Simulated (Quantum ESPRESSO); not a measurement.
# BeS: the gap against the share of exact exchange

Aim: the gap of BeS for a series of mixing parameters, and the slope.

Main program and level: Quantum ESPRESSO 7.5; DFT PBE, scalar-relativistic, plane waves, PseudoDojo norm-conserving pseudopotentials, table sr-pbe-0.4.1-standard, in the first sound run; inputs show where later runs differ.

The database entry behind the starting cell differs from later determinations by our own check (0.1 to 0.3 % short, probably kX units), so it need not match the best structure at ambient conditions.

## 1. The starting structure

It takes space group F-43m (No. 216, cubic). The conventional cell has a = 4.850 Å, b = 4.850 Å, c = 4.850 Å, α = 90.00°, β = 90.00°, γ = 90.00°. Be has 4 S at 2.10 Å nearest. S has 4 Be at 2.10 Å nearest. Farther neighbours and most contacts between anions are not listed.

As a file:

```cif
data_structure
_symmetry_space_group_name_H-M 'F-43m'
_symmetry_Int_Tables_number 216
_cell_length_a 4.8500
_cell_length_b 4.8500
_cell_length_c 4.8500
_cell_angle_alpha 90.000
_cell_angle_beta 90.000
_cell_angle_gamma 90.000
_cell_volume 114.08
loop_
_atom_site_label
_atom_site_type_symbol
_atom_site_symmetry_multiplicity
_atom_site_Wyckoff_symbol
_atom_site_fract_x
_atom_site_fract_y
_atom_site_fract_z
_atom_site_occupancy
Be1 Be 4 a 0.00000 0.00000 0.00000 1
S1 S 4 c 0.25000 0.25000 0.25000 1
```

## 2. Ground state

The semilocal ground state, on a finer mesh, as the point of departure.

Input file scf.in:

```
 &control
    calculation='scf',
    prefix='x',
    outdir='./tmp',
    pseudo_dir='./pseudo',
    tprnfor=.true.,
    tstress=.true.,
 /
 &system
    ibrav=0,
    nat=2,
    ntyp=2,
    ecutwfc=88.0,
    occupations='fixed',
    nbnd=7,
 /
 &electrons
    conv_thr=1.0d-12,
    mixing_beta=0.7,
    electron_maxstep=100,
 /
ATOMIC_SPECIES
 Be      9.0122  Be.upf
 S      32.0600  S.upf
CELL_PARAMETERS angstrom
     0.000000000    2.425000000    2.425000000
     2.425000000    0.000000000    2.425000000
     2.425000000    2.425000000    0.000000000
ATOMIC_POSITIONS crystal
 Be     0.000000000   0.000000000   0.000000000
 S      0.750000000   0.750000000   0.750000000
K_POINTS automatic
 8 8 8 0 0 0
```

The run is started by

```bash
$ OMP_NUM_THREADS=1 mpirun -n 4 pw.x -nk 4 -in scf.in > scf.out
```

Log:

```text
Program PWSCF v.7.5

     This program is part of the open-source Quantum ESPRESSO suite
     for quantum simulation of materials; please cite
         "P. Giannozzi et al., J. Phys.:Condens. Matter 21 395502 (2009);
         "P. Giannozzi et al., J. Phys.:Condens. Matter 29 465901 (2017);
         "P. Giannozzi et al., J. Chem. Phys. 152 154105 (2020);
     in publications or presentations arising from this work. More details at

     Message from routine setup:
     using ibrav=0 with symmetry is DISCOURAGED, use correct ibrav instead

     G-vector sticks info
     --------------------
     sticks:   dense  smooth     PW     G-vecs:    dense   smooth      PW
     Sum        1027    1027    301                21595    21595    3479

     Using Slab Decomposition

     bravais-lattice index     =            0
     lattice parameter (alat)  =       6.4808  a.u.
     unit-cell volume          =     192.4695 (a.u.)^3
     number of atoms/cell      =            2
     number of atomic types    =            2
     number of electrons       =        10.00
     number of Kohn-Sham states=            7
     kinetic-energy cutoff     =      88.0000  Ry
     charge density cutoff     =     352.0000  Ry
     scf convergence threshold =      1.0E-12
     mixing beta               =       0.7000
     number of iterations used =            8  plain     mixing
     Exchange-correlation= PBE
                           (   1   4   3   4   0   0   0)

     celldm(1)=   6.480755  celldm(2)=   0.000000  celldm(3)=   0.000000
     celldm(4)=   0.000000  celldm(5)=   0.000000  celldm(6)=   0.000000

     crystal axes: (cart. coord. in units of alat)
               a(1) = (   0.000000   0.707107   0.707107 )
               a(2) = (   0.707107   0.000000   0.707107 )
               a(3) = (   0.707107   0.707107   0.000000 )

     reciprocal axes: (cart. coord. in units 2 pi/alat)
               b(1) = ( -0.707107  0.707107  0.707107 )
               b(2) = (  0.707107 -0.707107  0.707107 )
               b(3) = (  0.707107  0.707107 -0.707107 )

     PseudoPot. # 1 for Be read from file:
     ./pseudo/Be.upf
     Pseudo is Norm-conserving, Zval =  4.0
     Using radial grid of 1358 points,  4 beta functions with:
                l(1) =   0
                l(2) =   0
                l(3) =   1
                l(4) =   1

     PseudoPot. # 2 for S  read from file:
     ./pseudo/S.upf
     Pseudo is Norm-conserving + core correction, Zval =  6.0
     Using radial grid of 1146 points,  6 beta functions with:
                l(1) =   0
                l(2) =   0
                l(3) =   1
                l(4) =   1
                l(5) =   2
                l(6) =   2

     atomic species   valence    mass     pseudopotential
     Be                4.00     9.01220     Be( 1.00)
     S                 6.00    32.06000     S ( 1.00)

     24 Sym. Ops. (no inversion) found

   Cartesian axes

     site n.     atom                  positions (alat units)
         1        Be     tau(   1) = (   0.0000000   0.0000000   0.0000000  )
         2        S      tau(   2) = (   1.0606602   1.0606602   1.0606602  )

     number of k points=    29
                       cart. coord. in units 2pi/alat
        k(    1) = (   0.0000000   0.0000000   0.0000000), wk =   0.0039062
        k(    2) = (   0.0883883   0.0883883  -0.0883883), wk =   0.0312500
        k(    3) = (   0.1767767   0.1767767  -0.1767767), wk =   0.0312500
        k(    4) = (   0.2651650   0.2651650  -0.2651650), wk =   0.0312500
        k(    5) = (  -0.3535534  -0.3535534   0.3535534), wk =   0.0156250
        k(    6) = (   0.1767767   0.0000000   0.0000000), wk =   0.0234375
        k(    7) = (   0.2651650   0.0883883  -0.0883883), wk =   0.0937500
        k(    8) = (   0.3535534   0.1767767  -0.1767767), wk =   0.0937500
        k(    9) = (  -0.2651650  -0.4419417   0.4419417), wk =   0.0937500
        k(   10) = (  -0.1767767  -0.3535534   0.3535534), wk =   0.0937500
        k(   11) = (  -0.0883883  -0.2651650   0.2651650), wk =   0.0937500
        k(   12) = (   0.0000000  -0.1767767   0.1767767), wk =   0.0468750
        k(   13) = (   0.3535534   0.0000000   0.0000000), wk =   0.0234375
        k(   14) = (   0.4419417   0.0883883  -0.0883883), wk =   0.0937500
        k(   15) = (  -0.1767767  -0.5303301   0.5303301), wk =   0.0937500
        k(   16) = (  -0.0883883  -0.4419417   0.4419417), wk =   0.0937500
[...]
k(   22) = (   0.3535534   0.1767767   0.0000000), wk =   0.0937500
        k(   23) = (  -0.2651650  -0.4419417   0.6187184), wk =   0.1875000
        k(   24) = (  -0.1767767  -0.3535534   0.5303301), wk =   0.0937500
        k(   25) = (  -0.1767767  -0.5303301   0.7071068), wk =   0.0937500
        k(   26) = (  -0.0883883  -0.4419417   0.6187184), wk =   0.1875000
        k(   27) = (   0.0000000  -0.3535534   0.5303301), wk =   0.0937500
        k(   28) = (  -0.7071068   0.1767767  -0.0000000), wk =   0.0468750
        k(   29) = (  -0.7071068   0.3535534   0.0000000), wk =   0.0234375

     Dense  grid:    21595 G-vectors     FFT dimensions: (  40,  40,  40)

     Initial potential from superposition of free atoms

     starting charge       9.9998, renormalised to      10.0000
     Starting wfcs are    6 randomized atomic wfcs +    1 random wfcs

     per-process dynamical memory:    19.8 Mb

     Self-consistent Calculation

     iteration #  1     ecut=    88.00 Ry     beta= 0.70
     Davidson diagonalization with overlap
     ethr =  1.00E-02,  avg # of iterations =  5.6

     Threshold (ethr) on eigenvalues was too large:
     Diagonalizing with lowered threshold

     Davidson diagonalization with overlap
     ethr =  4.38E-04,  avg # of iterations =  2.9

     total energy              =     -50.13611300 Ry
     estimated scf accuracy    <       0.04453967 Ry

     iteration #  2     ecut=    88.00 Ry     beta= 0.70
     Davidson diagonalization with overlap
     ethr =  4.45E-04,  avg # of iterations =  2.0

     total energy              =     -50.13993172 Ry
     estimated scf accuracy    <       0.00260854 Ry

     iteration #  3     ecut=    88.00 Ry     beta= 0.70
     Davidson diagonalization with overlap
     ethr =  2.61E-05,  avg # of iterations =  4.7

     total energy              =     -50.14035957 Ry
     estimated scf accuracy    <       0.00018861 Ry

     iteration #  4     ecut=    88.00 Ry     beta= 0.70
     Davidson diagonalization with overlap
     ethr =  1.89E-06,  avg # of iterations =  5.5

     total energy              =     -50.14038247 Ry
     estimated scf accuracy    <       0.00000619 Ry

     iteration #  5     ecut=    88.00 Ry     beta= 0.70
     Davidson diagonalization with overlap
     ethr =  6.19E-08,  avg # of iterations =  3.2

     total energy              =     -50.14038410 Ry
     estimated scf accuracy    <       0.00000078 Ry

     iteration #  6     ecut=    88.00 Ry     beta= 0.70
     Davidson diagonalization with overlap
     ethr =  7.83E-09,  avg # of iterations =  2.2

     total energy              =     -50.14038433 Ry
     estimated scf accuracy    <       0.00000015 Ry

     iteration #  7     ecut=    88.00 Ry     beta= 0.70
     Davidson diagonalization with overlap
     ethr =  1.53E-09,  avg # of iterations =  2.0

     total energy              =     -50.14038435 Ry
     estimated scf accuracy    <          2.9E-09 Ry

     iteration #  8     ecut=    88.00 Ry     beta= 0.70
     Davidson diagonalization with overlap
     ethr =  2.95E-11,  avg # of iterations =  3.6

     total energy              =     -50.14038435 Ry
     estimated scf accuracy    <          4.4E-10 Ry

     iteration #  9     ecut=    88.00 Ry     beta= 0.70
     Davidson diagonalization with overlap
     ethr =  4.36E-12,  avg # of iterations =  1.6

     total energy              =     -50.14038435 Ry
     estimated scf accuracy    <          8.5E-11 Ry

     iteration # 10     ecut=    88.00 Ry     beta= 0.70
     Davidson diagonalization with overlap
     ethr =  8.49E-13,  avg # of iterations =  2.0

     total energy              =     -50.14038435 Ry
     estimated scf accuracy    <          3.5E-12 Ry

     iteration # 11     ecut=    88.00 Ry     beta= 0.70
     Davidson diagonalization with overlap
     ethr =  1.00E-13,  avg # of iterations =  2.3

     End of self-consistent calculation

          k = 0.0000 0.0000 0.0000 (  2733 PWs)   bands (ev):

   -93.4188  -8.1544   5.5346   5.5346   5.5346  11.1989  11.4229

          k = 0.0884 0.0884-0.0884 (  2698 PWs)   bands (ev):

   -93.4188  -7.9774   4.3355   5.3358   5.3358  11.1390  11.5536

          k = 0.1768 0.1768-0.1768 (  2689 PWs)   bands (ev):

   -93.4188  -7.4896   2.2337   4.9390   4.9390  11.0892  12.0951

          k = 0.2652 0.2652-0.2652 (  2680 PWs)   bands (ev):

   -93.4188  -6.8700   0.4746   4.6189   4.6189  11.0364  12.1592

          k =-0.3536-0.3536 0.3536 (  2692 PWs)   bands (ev):

   -93.4188  -6.5470  -0.2470   4.5021   4.5021  11.0126  12.0835

          k = 0.1768 0.0000 0.0000 (  2701 PWs)   bands (ev):

   -93.4188  -7.9184   4.5700   4.9478   4.9478  10.7487  12.1465

          k = 0.2652 0.0884-0.0884 (  2686 PWs)   bands (ev):

   -93.4188  -7.5331   2.8942   4.4769   4.6823  10.8412  12.3990

          k = 0.3536 0.1768-0.1768 (  2685 PWs)   bands (ev):

   -93.4188  -6.9441   1.0835   4.1925   4.2212  11.0752  12.4707

          k =-0.2652-0.4419 0.4419 (  2684 PWs)   bands (ev):

   -93.4188  -6.4837   0.0129   3.8072   4.1906  11.1947  12.3518

          k =-0.1768-0.3536 0.3536 (  2680 PWs)   bands (ev):

   -93.4188  -6.5939   0.2495   3.6277   4.4608  11.4512  12.3649

          k =-0.0884-0.2652 0.2652 (  2676 PWs)   bands (ev):

   -93.4188  -7.1517   1.6293   3.7763   4.9056  11.6782  12.3254

          k = 0.0000-0.1768 0.1768 (  2705 PWs)   bands (ev):

   -93.4188  -7.6956   3.3389   4.3839   5.3051  11.5415  11.7497

          k = 0.3536 0.0000 0.0000 (  2682 PWs)   bands (ev):

   -93.4188  -7.2686   2.8017   3.9248   3.9248   9.9856  12.1348

          k = 0.4419 0.0884-0.0884 (  2691 PWs)   bands (ev):

   -93.4188  -6.7810   1.6164   3.3681   3.5866  10.0092  11.9406

          k =-0.1768-0.5303 0.5303 (  2686 PWs)   bands (ev):

   -93.4188  -6.3115   0.6439   2.6295   3.5748  10.2721  13.2920

          k =-0.0884-0.4419 0.4419 (  2678 PWs)   bands (ev):

   -93.4188  -6.2406   0.5315   2.1630   3.8877  10.7076  14.2367

          k = 0.0000-0.3536 0.3536 (  2676 PWs)   bands (ev):

[...]
k = 0.5303-0.0000 0.0000 (  2674 PWs)   bands (ev):

[...]
k =-0.0884-0.6187 0.6187 (  2680 PWs)   bands (ev):

[...]
k = 0.0000-0.5303 0.5303 (  2686 PWs)   bands (ev):

[...]
k =-0.7071 0.0000 0.0000 (  2698 PWs)   bands (ev):

[...]
k = 0.3536 0.1768 0.0000 (  2683 PWs)   bands (ev):

   -93.4188  -7.0912   2.0011   3.3928   4.4168  11.0608  12.8160

          k =-0.2652-0.4419 0.6187 (  2677 PWs)   bands (ev):

   -93.4188  -6.5461   0.8413   2.8581   3.9452  11.5300  12.3470

          k =-0.1768-0.3536 0.5303 (  2680 PWs)   bands (ev):

   -93.4188  -6.2722   0.2870   2.7637   3.6995  11.6245  12.1183

          k =-0.1768-0.5303 0.7071 (  2679 PWs)   bands (ev):

   -93.4188  -6.3495   1.0925   2.6570   3.1261  10.2694  11.8213

          k =-0.0884-0.4419 0.6187 (  2683 PWs)   bands (ev):

   -93.4188  -6.0603   0.8844   1.8973   2.9393  10.8896  13.1225

          k = 0.0000-0.3536 0.5303 (  2679 PWs)   bands (ev):

   -93.4188  -6.1564   0.9481   1.7456   3.3323  11.4840  13.1223

          k =-0.7071 0.1768-0.0000 (  2686 PWs)   bands (ev):

   -93.4188  -5.9786   0.7642   2.4100   2.5132   9.8821  11.4865

          k =-0.7071 0.3536 0.0000 (  2656 PWs)   bands (ev):

   -93.4187  -5.9509   1.2889   1.6704   2.1926  11.9960  14.3709

     highest occupied, lowest unoccupied level (ev):     5.5346    8.6483

!    total energy              =     -50.14038435 Ry
     estimated scf accuracy    <          1.4E-13 Ry

     The total energy is the sum of the following terms:
     one-electron contribution =     -16.22107334 Ry
     hartree contribution      =       7.57686300 Ry
     xc contribution           =     -11.28334622 Ry
     ewald contribution        =     -30.21282779 Ry

     convergence has been achieved in  11 iterations

     Forces acting on atoms (cartesian axes, Ry/au):

     atom    1 type  1   force =    -0.00000000    0.00000000    0.00000000
     atom    2 type  2   force =     0.00000000    0.00000000   -0.00000000

     Total force =     0.000000     Total SCF correction =     0.000000

     Computing stress (Cartesian axis) and pressure

          total   stress  (Ry/bohr**3)                   (kbar)     P=       16.90
   0.00011489  -0.00000000  -0.00000000           16.90       -0.00       -0.00
  -0.00000000   0.00011489  -0.00000000           -0.00       16.90       -0.00
  -0.00000000  -0.00000000   0.00011489           -0.00       -0.00       16.90

     Writing all to output data dir ./tmp/x.save/ :
     XML data file, charge density, pseudopotentials, collected wavefunctions

   JOB DONE.
```

The job ended after 4 s (4 MPI ranks of Intel Xeon Platinum 8488C (Sapphire Rapids), shared host; peak memory 0.08 GiB; 15 s of CPU time).

Numbers from this step:

```yaml
free_energy: -682.1947 eV
energy_per_atom: -341.0973 eV
volume_per_atom: 14.26 Å³
pressure: 1.690 GPa
gap_on_the_ground_state_mesh: 3.114 eV
```

At this level the gap is 3.11 eV on the k-mesh of the self-consistent run, which can miss the band edges.

(Part 1 of 3 ends here.)

[Launcher and loader lines and one remark on files are left out of these logs.]

[Logs are printed without paths, hosts, clocks, repeated set-up lines and the standing remarks that a program may print on its own settings, such as how far it seeks lower states.]

[Hosts, paths, dates, database ids (printed as entryN), source tags and the programs' standing remarks are cut or masked in the printed files.]
